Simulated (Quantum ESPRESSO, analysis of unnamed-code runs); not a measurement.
# Vibrations at C_N in AlN (P6_3mc) from displaced atoms (Quantum ESPRESSO)

Aim: the highest vibrational modes at C_N in AlN (P6_3mc), charge −1, from forces under small displacements. Model: a cell of 72 host atoms with 1 N taken out and 1 C put in.

Method: Quantum ESPRESSO plane-wave DFT, PBE, JTH 2.0 PBE potentials; relaxation and finite-displacement force constants of a defect supercell, in Quantum ESPRESSO 7.5.

### Step 1. Starting point

The cell holds 72 atoms: 36 Al, 35 N and 1 C. Its edges and angles: a = 9.343 Å, b = 9.343 Å, c = 9.974 Å, α = 90.0°, β = 90.0°, γ = 120.0°. It derives from AlN. Nearest the centre at fractional (0.556, 0.444, 0.440): C35 at 0.04 Å, Al58 at 1.89 Å, Al26 at 1.90 Å, Al34 at 1.91 Å, Al33 at 1.93 Å, N60 at 3.07 Å, N28 at 3.07 Å, N36 at 3.07 Å. The cell carries charge −1.

The host's cell was relaxed beforehand at this level; the supercell's shortest repeat is 9.3 Å, and it is sampled at the zone centre.

### Step 2. Relaxation

Harmonic modes want a structure without forces; the start is slightly displaced and has no symmetry.

pw.in reads:

```
&CONTROL
  calculation = 'relax'
  prefix = 'pwscf'
  outdir = './tmp'
  pseudo_dir = './pseudo'
  tprnfor = .true.
  disk_io = 'low'
  nstep = 90
  forc_conv_thr = 0.00047
  etot_conv_thr = 0.0001
/
&SYSTEM
  ibrav = 0
  nat = 72
  ntyp = 3
  ecutwfc = 40
  ecutrho = 240
  nbnd = 152
  occupations = 'smearing'
  smearing = 'fd'
  degauss = 0.00073499
  tot_charge = -1
  nosym = .true.
/
&ELECTRONS
  conv_thr = 7d-08
  electron_maxstep = 100
  mixing_beta = 0.5
/
&IONS
  ion_dynamics = 'bfgs'
/
ATOMIC_SPECIES
Al    26.9815 Al.GGA_PBE-JTH.UPF
N     14.0070 N.GGA_PBE-JTH.UPF
C     12.0110 C.GGA_PBE-JTH.UPF
CELL_PARAMETERS angstrom
   9.3429590223   -0.0000000008    0.0000000000
  -4.6714796612    8.0912399429    0.0000000000
   0.0000000000    0.0000000000    9.9740317763
ATOMIC_POSITIONS crystal
Al     0.2225011141    0.1116649414    0.2491362005
Al     0.1092598290    0.2213793288    0.4980571353
N      0.2235610667    0.1135956771    0.4397112901
N      0.1105689941    0.2231303203    0.1909882464
[... 4 atom lines left out ...]
Al     0.2223006136    0.4440979001    0.2457635094
[... 1 atom line left out ...]
N      0.2193227670    0.4435587572    0.4389799220
[... 1 atom line left out ...]
Al     0.2229897763    0.4460839755    0.7486707981
[... 11 atom lines left out ...]
Al     0.5547217654    0.1109307540    0.2514389095
Al     0.4452479690    0.2216156165    0.4989941746
N      0.5565660739    0.1139355153    0.4398078131
N      0.4442837132    0.2228758730    0.1902698948
[... 3 atom lines left out ...]
N      0.4461286136    0.2222122133    0.6913288740
Al     0.5538043918    0.4450871385    0.2470095787
Al     0.4408945207    0.5549911001    0.4981950719
C      0.5578996700    0.4486059006    0.4392006891
N      0.4436331047    0.5559363462    0.1911929674
Al     0.5550814563    0.4440626780    0.7506049157
[... 2 atom lines left out ...]
N      0.4439680415    0.5573576291    0.6907413937
Al     0.5551510961    0.7766820947    0.2493700999
[... 1 atom line left out ...]
N      0.5529229153    0.7793472676    0.4378255582
[... 1 atom line left out ...]
Al     0.5543412612    0.7749287048    0.7514270794
[... 4 atom lines left out ...]
Al     0.7784257313    0.2240129037    0.4995685168
[... 1 atom line left out ...]
N      0.7774427094    0.2215265324    0.1900004682
[... 3 atom lines left out ...]
N      0.7751306855    0.2189575454    0.6915567823
Al     0.8889174726    0.4445768863    0.2484170726
Al     0.7780080367    0.5545557766    0.4993335650
N      0.8859823514    0.4421899630    0.4424600356
N      0.7772339934    0.5560962903    0.1904007045
Al     0.8877097936    0.4435027564    0.7504960625
[... 2 atom lines left out ...]
N      0.7755919840    0.5529935846    0.6918795253
Al     0.8903100818    0.7775169234    0.2503634199
Al     0.7798028219    0.8904297869    0.5009341515
N      0.8895616733    0.7805863196    0.4385767641
N      0.7796191016    0.8898045693    0.1917653626
[... 3 atom lines left out ...]
N      0.7746305819    0.8893695932    0.6905182743
K_POINTS gamma
```

The run is started by

```sh
OMP_NUM_THREADS=1 mpirun -n 4 pw.x -in pw.in > pw.out
```

The program printed:

```text
[shortened: banners, details of potentials and solvers, and blank lines are left out]
     file Al.GGA_PBE-JTH.UPF: wavefunction(s)  3S 0S 3P 0P renormalized
     file N.GGA_PBE-JTH.UPF: wavefunction(s)  0S 0P renormalized
     file C.GGA_PBE-JTH.UPF: wavefunction(s)  0S 2P 0P renormalized
     gamma-point specific algorithms are used
     one sub-group per band group will be used
     scalapack distributed-memory algorithm (size of sub-group:  2*  2 procs)
     bravais-lattice index     =            0
     lattice parameter (alat)  =      17.6556  a.u.
     unit-cell volume          =    5088.2316 (a.u.)^3
     number of atoms/cell      =           72
     number of atomic types    =            3
     number of electrons       =       288.00
     number of Kohn-Sham states=          152
     kinetic-energy cutoff     =      40.0000  Ry
     charge density cutoff     =     240.0000  Ry
     scf convergence threshold =      7.0E-08
     mixing beta               =       0.5000
     number of iterations used =            8  plain     mixing
     energy convergence thresh.=      1.0E-04
     force convergence thresh. =      4.7E-04
     Exchange-correlation= SLA PW PBX PBC
                           (   1   4   3   4   0   0   0)
     nstep                     =           90
     crystal axes: (cart. coord. in units of alat)
               a(1) = (   1.000000  -0.000000   0.000000 )
               a(2) = (  -0.500000   0.866025   0.000000 )
               a(3) = (   0.000000   0.000000   1.067545 )
     PseudoPot. # 1 for Al read from file:
     Al.GGA_PBE-JTH.UPF
     Pseudo is Projector augmented-wave + core cor, Zval =  3.0
     Shape of augmentation charge: SINC**2
     PseudoPot. # 2 for N  read from file:
     N.GGA_PBE-JTH.UPF
     Pseudo is Projector augmented-wave + core cor, Zval =  5.0
     Shape of augmentation charge: SINC**2
     PseudoPot. # 3 for C  read from file:
     C.GGA_PBE-JTH.UPF
     Pseudo is Projector augmented-wave + core cor, Zval =  4.0
     Shape of augmentation charge: SINC**2
     atomic species   valence    mass     pseudopotential
     Al                3.00    26.98150     Al( 1.00)
     N                 5.00    14.00700     N ( 1.00)
     C                 4.00    12.01100     C ( 1.00)
     No symmetry found
     site n.     atom                  positions (alat units)
         1        Al     tau(   1) = (   0.1666686   0.0967047   0.2659642  )
         2        Al     tau(   2) = (  -0.0014298   0.1917201   0.5316985  )
         3        N      tau(   3) = (   0.1667632   0.0983767   0.4694117  )
         4        N      tau(   4) = (  -0.0009962   0.1932365   0.2038886  )
[...]
number of k points=     1  Fermi-Dirac smearing, width (Ry)=  0.0007
                       cart. coord. in units 2pi/alat
        k(    1) = (   0.0000000   0.0000000   0.0000000), wk =   2.0000000
     Dense  grid:   159875 G-vectors     FFT dimensions: (  90,  90,  96)
     Smooth grid:    86933 G-vectors     FFT dimensions: (  72,  72,  75)
     Check: negative core charge=   -0.000014
     starting charge     286.9173, renormalised to     288.0000
     Checking if some PAW data can be deallocated...
     Self-consistent Calculation
     iteration #  1     ecut=    40.00 Ry     beta= 0.50
     total energy              =   -2429.34813404 Ry
     estimated scf accuracy    <      21.20018379 Ry
     iteration #  2     ecut=    40.00 Ry     beta= 0.50
     total energy              =   -2434.77387085 Ry
     estimated scf accuracy    <       2.60992580 Ry
     iteration #  3     ecut=    40.00 Ry     beta= 0.50
     total energy              =   -2434.25206474 Ry
     estimated scf accuracy    <       0.17638497 Ry
[...]
c_bands:  1 eigenvalues not converged
[...]
[... 71 further cycles ...]
[...]
estimated scf accuracy    <       0.00000019 Ry
     iteration #  4     ecut=    40.00 Ry     beta= 0.50
     total energy              =   -2434.22012676 Ry
     estimated scf accuracy    <       0.00000002 Ry
     iteration #  5     ecut=    40.00 Ry     beta= 0.50
     total energy              =   -2434.22012676 Ry
     estimated scf accuracy    <          4.3E-09 Ry
     iteration #  6     ecut=    40.00 Ry     beta= 0.50
     End of self-consistent calculation
          k = 0.0000 0.0000 0.0000 ( 10846 PWs)   bands (ev):
    -8.0538  -7.1874  -7.1438  -6.8897  -6.8613  -6.8607  -6.8032  -6.8025
    -6.6338  -6.2336  -6.2322  -6.2242  -6.2239  -6.1738  -6.1733  -6.1404
    -6.1398  -6.1306  -6.1298  -6.0772  -5.9364  -5.7930  -5.6231  -5.6002
    -5.5793  -5.5792  -5.5080  -5.5080  -5.4565  -5.4341  -5.4111  -5.4107
[...]
the Fermi energy is    10.4352 ev
!    total energy              =   -2434.22012676 Ry
     total all-electron energy =     -2434.220127 Ry
     estimated scf accuracy    <          2.4E-10 Ry
     smearing contrib. (-TS)   =       0.00000000 Ry
     internal energy E=F+TS    =   -2434.22012676 Ry
     The total energy is F=E-TS. E is the sum of the following terms:
     one-electron contribution =     -20.26519180 Ry
     hartree contribution      =     204.57904468 Ry
     xc contribution           =    -289.16822988 Ry
     ewald contribution        =    -776.08989759 Ry
     one-center paw contrib.   =   -1553.27585218 Ry
     convergence has been achieved in   6 iterations
     Forces acting on atoms (cartesian axes, Ry/au):
     atom    1 type  1   force =    -0.00021076   -0.00027055    0.00005773
     atom    2 type  1   force =     0.00023344    0.00021683    0.00001941
     atom    3 type  2   force =    -0.00004865   -0.00018008   -0.00001179
     atom    4 type  2   force =     0.00000192    0.00022993   -0.00012415
[...]
Total force =     0.002247     Total SCF correction =     0.000025
     Energy error            =      1.1E-05 Ry
     Gradient error          =      5.3E-04 Ry/Bohr
     number of scf cycles    =  12
     number of bfgs steps    =  11
     energy             old  =   -2434.2201152852 Ry
     energy             new  =   -2434.2201267639 Ry
     CASE: energy            _new < energy            _old
     new trust radius        =       0.0015878523 bohr
     new conv_thr            =       0.0000000007 Ry
ATOMIC_POSITIONS (crystal)
Al               0.2234165301        0.1118797812        0.2496195665
Al               0.1120446326        0.2229854647        0.4982722446
N                0.2196741996        0.1082822234        0.4406804997
N                0.1106064601        0.2222210333        0.1913093126
[...]
Check: negative core charge=   -0.000014
     Self-consistent Calculation
     iteration #  1     ecut=    40.00 Ry     beta= 0.50
     total energy              =   -2434.22013316 Ry
     estimated scf accuracy    <       0.00000473 Ry
     iteration #  2     ecut=    40.00 Ry     beta= 0.50
     total energy              =   -2434.22013389 Ry
     estimated scf accuracy    <       0.00000044 Ry
     iteration #  3     ecut=    40.00 Ry     beta= 0.50
     total energy              =   -2434.22013400 Ry
     estimated scf accuracy    <       0.00000010 Ry
     iteration #  4     ecut=    40.00 Ry     beta= 0.50
     total energy              =   -2434.22013403 Ry
     estimated scf accuracy    <       0.00000001 Ry
     iteration #  5     ecut=    40.00 Ry     beta= 0.50
     total energy              =   -2434.22013403 Ry
     estimated scf accuracy    <          2.8E-09 Ry
     iteration #  6     ecut=    40.00 Ry     beta= 0.50
     End of self-consistent calculation
          k = 0.0000 0.0000 0.0000 ( 10846 PWs)   bands (ev):
    -8.0538  -7.1875  -7.1437  -6.8892  -6.8615  -6.8610  -6.8034  -6.8027
    -6.6332  -6.2329  -6.2320  -6.2244  -6.2241  -6.1741  -6.1737  -6.1404
    -6.1399  -6.1310  -6.1303  -6.0769  -5.9363  -5.7928  -5.6236  -5.5998
    -5.5792  -5.5789  -5.5083  -5.5081  -5.4562  -5.4345  -5.4114  -5.4110
[...]
the Fermi energy is    10.4348 ev
!    total energy              =   -2434.22013403 Ry
     total all-electron energy =     -2434.220134 Ry
     estimated scf accuracy    <          1.3E-10 Ry
     smearing contrib. (-TS)   =       0.00000000 Ry
     internal energy E=F+TS    =   -2434.22013403 Ry
     The total energy is F=E-TS. E is the sum of the following terms:
     one-electron contribution =     -20.26463093 Ry
     hartree contribution      =     204.57871397 Ry
     xc contribution           =    -289.16821656 Ry
     ewald contribution        =    -776.09016148 Ry
     one-center paw contrib.   =   -1553.27583902 Ry
     convergence has been achieved in   6 iterations
     Forces acting on atoms (cartesian axes, Ry/au):
     atom    1 type  1   force =    -0.00016200   -0.00014240    0.00007127
     atom    2 type  1   force =     0.00012398    0.00016177   -0.00000266
     atom    3 type  2   force =    -0.00006455   -0.00021599   -0.00000639
     atom    4 type  2   force =     0.00000053    0.00013908   -0.00011124
[...]
Total force =     0.001738     Total SCF correction =     0.000020
     Energy error            =      7.3E-06 Ry
     Gradient error          =      4.0E-04 Ry/Bohr
     bfgs converged in  13 scf cycles and  12 bfgs steps
     (criteria: energy <  1.0E-04 Ry, force <  4.7E-04 Ry/Bohr)
     End of BFGS Geometry Optimization
     Final energy             =   -2434.2201340287 Ry
Begin final coordinates
ATOMIC_POSITIONS (crystal)
Al               0.2234165301        0.1118797812        0.2496195665
Al               0.1120446326        0.2229854647        0.4982722446
N                0.2196741996        0.1082822234        0.4406804997
N                0.1106064601        0.2222210333        0.1913093126
[...]
End final coordinates
   JOB DONE.
```

It took 3.1 min on 4 MPI ranks of Arm Neoverse V2, shared host; peak memory 0.62 GiB; 12 min of CPU time.

Relaxation path:

```
step  energy less that of the first step (eV)
   0                                   0.0000
   1                                  -0.5377
   2                                  -0.6247
   3                                  -0.6476
   4                                  -0.6656
   5                                  -0.6737
   6                                  -0.6787
   7                                  -0.6809
   8                                  -0.6820
   9                                  -0.6825
  10                                  -0.6827
  11                                  -0.6829
  12                                  -0.6830
```

The atoms that moved most (Å):

```
atom      dx      dy      dz  length
Al37  -0.002   0.003  -0.090   0.090
 C35  -0.008  -0.033   0.044   0.055
 N64   0.033   0.037   0.017   0.053
 N39  -0.004   0.016  -0.046   0.049
 N59   0.035   0.026  -0.018   0.047
 N36  -0.004   0.003  -0.047   0.047
 N27   0.004  -0.046   0.009   0.047
Al33   0.015  -0.004   0.044   0.047
```

First to last step the energy falls by 0.683 eV; the largest move, 0.09 Å, is that of Al37.

### Step 3. Displaced atoms

Forces at +u and −u give one row of force constants by a central difference; the threshold is tighter, since small differences of forces are read.

5 atoms, the light atom and those nearest to it (Al26, Al33, Al34, C35 and Al58) are moved by ±0.015 Å along x, y and z, one at a time: 30 runs. The first:

pw.in reads:

```
&CONTROL
  calculation = 'scf'
  prefix = 'pwscf'
  outdir = './tmp'
  pseudo_dir = './pseudo'
  tprnfor = .true.
  disk_io = 'low'
/
&SYSTEM
  ibrav = 0
  nat = 72
  ntyp = 3
  ecutwfc = 40
  ecutrho = 240
  nbnd = 152
  occupations = 'smearing'
  smearing = 'fd'
  degauss = 0.00073499
  tot_charge = -1
  nosym = .true.
/
&ELECTRONS
  conv_thr = 1d-09
  electron_maxstep = 100
  mixing_beta = 0.5
  startingpot = 'file'
  startingwfc = 'file'
/
ATOMIC_SPECIES
Al    26.9815 Al.GGA_PBE-JTH.UPF
N     14.0070 N.GGA_PBE-JTH.UPF
C     12.0110 C.GGA_PBE-JTH.UPF
CELL_PARAMETERS angstrom
   9.3429590223   -0.0000000008    0.0000000000
  -4.6714796612    8.0912399429    0.0000000000
   0.0000000000    0.0000000000    9.9740317763
ATOMIC_POSITIONS crystal
Al     0.2234165301    0.1118797812    0.2496195665
Al     0.1120446326    0.2229854647    0.4982722446
[... 23 atom lines left out ...]
Al     0.4455029115    0.2221920866    0.4998046884
[... 6 atom lines left out ...]
Al     0.5551683530    0.4445805369    0.2514075437
Al     0.4438045649    0.5556829378    0.4998308344
C      0.5550655655    0.4445804779    0.4435963112
[... 1 atom line left out ...]
Al     0.5550608494    0.4444329797    0.7415624912
[... 20 atom lines left out ...]
Al     0.7774350612    0.5557367302    0.4997955285
[... 13 atom lines left out ...]
N      0.7772107699    0.8886817716    0.6903768663
K_POINTS gamma
```

The program printed:

```text
[shortened: banners, details of potentials and solvers, and blank lines are left out]
[banner, memory and clock lines left out]
     file Al.GGA_PBE-JTH.UPF: wavefunction(s)  3S 0S 3P 0P renormalized
     file N.GGA_PBE-JTH.UPF: wavefunction(s)  0S 0P renormalized
     file C.GGA_PBE-JTH.UPF: wavefunction(s)  0S 2P 0P renormalized
     gamma-point specific algorithms are used
     one sub-group per band group will be used
     bravais-lattice index     =            0
     lattice parameter (alat)  =      17.6556  a.u.
     unit-cell volume          =    5088.2316 (a.u.)^3
     number of atoms/cell      =           72
     number of atomic types    =            3
     number of electrons       =       288.00
     number of Kohn-Sham states=          152
     kinetic-energy cutoff     =      40.0000  Ry
     charge density cutoff     =     240.0000  Ry
     scf convergence threshold =      1.0E-09
     mixing beta               =       0.5000
[...]
./tmp/pwscf.save/charge-density
     Checking if some PAW data can be deallocated...
     Self-consistent Calculation
     iteration #  1     ecut=    40.00 Ry     beta= 0.50
     total energy              =   -2434.21966100 Ry
     estimated scf accuracy    <       0.00087540 Ry
     iteration #  2     ecut=    40.00 Ry     beta= 0.50
[...]
total energy              =   -2434.21996877 Ry
     estimated scf accuracy    <          4.5E-09 Ry
     iteration #  8     ecut=    40.00 Ry     beta= 0.50
[...]
k = 0.0000 0.0000 0.0000 ( 10846 PWs)   bands (ev):
    -8.0539  -7.1875  -7.1440  -6.8892  -6.8631  -6.8601  -6.8044  -6.8014
[...]
the Fermi energy is    10.4338 ev
!    total energy              =   -2434.21996877 Ry
[...]
estimated scf accuracy    <          1.4E-10 Ry
[...]
convergence has been achieved in   8 iterations
     Forces acting on atoms (cartesian axes, Ry/au):
     atom    1 type  1   force =    -0.00019222   -0.00012186    0.00121757
[...]
Total force =     0.013658     Total SCF correction =     0.000018
```

Wall time 17 s (4 MPI ranks); peak memory 0.89 GiB.

Force on C35 when it is itself moved (eV/Å):

```
move       Fx       Fy       Fz
  −x   0.4042  -0.0095  -0.0059
  +x  -0.3990  -0.0098  -0.0064
  −y   0.0031   0.4065  -0.0062
  +y   0.0028  -0.3962  -0.0061
  −z   0.0030  -0.0023   0.3415
  +z   0.0025  -0.0022  -0.3252
```

The 30 runs took 8.3 min together.

### Step 4. The modes

The force constants among the moved atoms are symmetrised, corrected on the diagonal by the sum over all atoms, weighted by the masses and diagonalised.

Frequencies (cm⁻¹): 320, 338, 339, 410, 411, 430, 442, 453, 453, 466, 466, 555, 779, 853, 853.

The highest, neighbours within 1.3 cm⁻¹ together:

```
mode (cm⁻¹)  modes   mostly on  share
        853      2         C35   0.80
        779      1         C35   0.79
        555      1  4 Al atoms   1.00
        466      2  3 Al atoms   1.00
        453      2  4 Al atoms   1.00
        442      1  4 Al atoms   1.00
        430      1  3 Al atoms   1.00
        410      2  4 Al atoms   1.00
```

With one mass changed (modes that lie mostly on that atom and can be followed):

```
atom  new mass (u)  mode (cm⁻¹)  with the new mass (cm⁻¹)  old over new
 C35        13.003          853                       827         1.032
 C35        13.003          853                       826         1.032
 C35        13.003          779                       755         1.032
```

### Step 5. Outcome

```
atoms displaced      : 5
highest modes        : 853 (2 modes), 779, 555, 466 (2 modes) cm⁻¹
highest mode lies on : C35, share 0.80
```

What this shows: The highest mode lies at 853 cm⁻¹, with a share of 0.80 on C35. In the relaxed cell the nearest neighbours of C35 are Al58 at 1.88 Å, Al34 at 1.88 Å and Al26 at 1.88 Å. A mass of 13.00 u on C35 moves the 853 cm⁻¹ mode to 827 cm⁻¹, a ratio of 1.032 against 1.040 for the atom alone on a fixed wall. The host's spectrum isn't part of this session; modes inside it are discrete here only because the other atoms are held. The runs told in this session's steps took 11 min of wall time together, on 4 MPI ranks. Limits: harmonic modes at zero temperature, one cell at the zone centre, and PBE's own bond lengths, which move frequencies by a few per cent; hydrogen in a bridge or a short hydrogen bond is strongly anharmonic, and modes on the outer displaced atoms depend on the cut.

[Logs are printed without paths, hosts, clocks, repeated set-up lines and the standing remarks that a program may print on its own settings, such as how far it seeks lower states.]

[Hosts, paths, dates, database ids (printed as entryN), source tags and the programs' standing remarks are cut or masked in the printed files.]
